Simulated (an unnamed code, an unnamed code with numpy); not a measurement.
## BN: Seebeck coefficient, 900 K against p-type doping, fitted and tested on a withheld row

System: BN, 1 B and 1 N in the cell, space group F-43m. Cell as run: a = 2.564, b = 2.564, c = 2.564 Å, angles 60.0, 60.0, 60.0°, 2 atoms. From the study “Carriers in BN”.

Method: DFT LDA, scalar-relativistic, plane waves, PAW (unnamed code). Settings shared by all rows: cutoff 420 eV, Gaussian occupations. Semilocal functionals usually give gaps that are too small, and light masses that are too light along with them. The cell is held at the given size, where this functional leaves a pressure of -14.2 GPa; gaps, masses and elastic constants belong to that cell. Without spin–orbit coupling the valence top is threefold; the coupling would split off one band and change the heavy-hole masses.

Boltzmann transport in rigid bands with a constant relaxation time, without phonon drag. Mean of the diagonal.

The table, with one value held back:

| p-type doping (cm⁻³) | Seebeck coefficient, 900 K (μV/K) |
| --- | --- |
| 1.000e17 | 935.1 |
| 1.000e18 | 736.7 |
| 3.000e18 | 642.0 |
| 1.000e19 | 538.4 |
| 3.000e19 | 443.9 |
| 1.000e20 | ? |
| 3.000e20 | 249.0 |
| 1.000e21 | 154.7 |

Q: Fit the rows given and predict the Seebeck coefficient, 900 K at p-type doping = 1.000e20 cm⁻³.

**Law.** For a non-degenerate semiconductor the Seebeck coefficient moves by (k/e) ln 10 = 198 μV/K for each decade of carriers, a straight line in log10 n. Only rows with |S| over 200 μV/K (a picked bound, near the onset of degeneracy) and past any maximum of |S| are used. In symbols, S = c0 + c1 log10 n, with Seebeck coefficient, 900 K in μV/K.

**Fit.** Least squares on 6 rows: the means are 18.7385 for log10 n and 590.85 for the value; the sums about the means are Sxx = 7.27229 and Sxy = -1436.11. So c1 = Sxy/Sxx = -197.477 and c0 = 590.85 − c1 × 18.7385 = 4291.27.

| p-type doping (cm⁻³) | log10 n | computed | fit | computed − fit |
| --- | --- | --- | --- | --- |
| 1.000e17 | 17 | 935.1 | 934.16 | 0.94 |
| 1.000e18 | 18 | 736.7 | 736.68 | 0.02 |
| 3.000e18 | 18.477 | 642.0 | 642.49 | -0.49 |
| 1.000e19 | 19 | 538.4 | 539.21 | -0.81 |
| 3.000e19 | 19.477 | 443.9 | 445.01 | -1.11 |
| 3.000e20 | 20.477 | 249.0 | 247.53 | 1.47 |

The slope is -197 μV/K a decade, 100 % of the non-degenerate 198.

**Prediction.** At p-type doping = 1.000e20 cm⁻³, log10 n = 20, so the law predicts 341.73 μV/K. The computed value is 341.1 μV/K, 0.63 below the prediction (0.2 % of it). The row lies between fitted rows, so this is an interpolation. The miss is smaller than the rms residual of the fit, 0.93.

Measured cost of this study's runs, whether or not they are used above (unnamed code, LDA, BN, 2 atoms, cutoff 420 eV), all on 8 threads of Intel Xeon at 2.70GHz, shared host:

| run | k-mesh | dense mesh | wall time |
| --- | --- | --- | --- |
| SCF | 8×8×8 | – | 0.43 s |
| SCF | 12×12×12 | – | 0.49 s |
| SCF, dense-mesh levels and bands, from a saved state | 12×12×12 | 24×24×24 | 1.1 s |
| SCF and states at listed k-points, from a saved state | 12×12×12 | – | 0.8 s |

Each time is that of one step. Some steps read the files of earlier runs, which need not all be listed here.

[Hosts, paths, dates, database ids (printed as entryN), source tags and the programs' standing remarks are cut or masked in the printed files.]
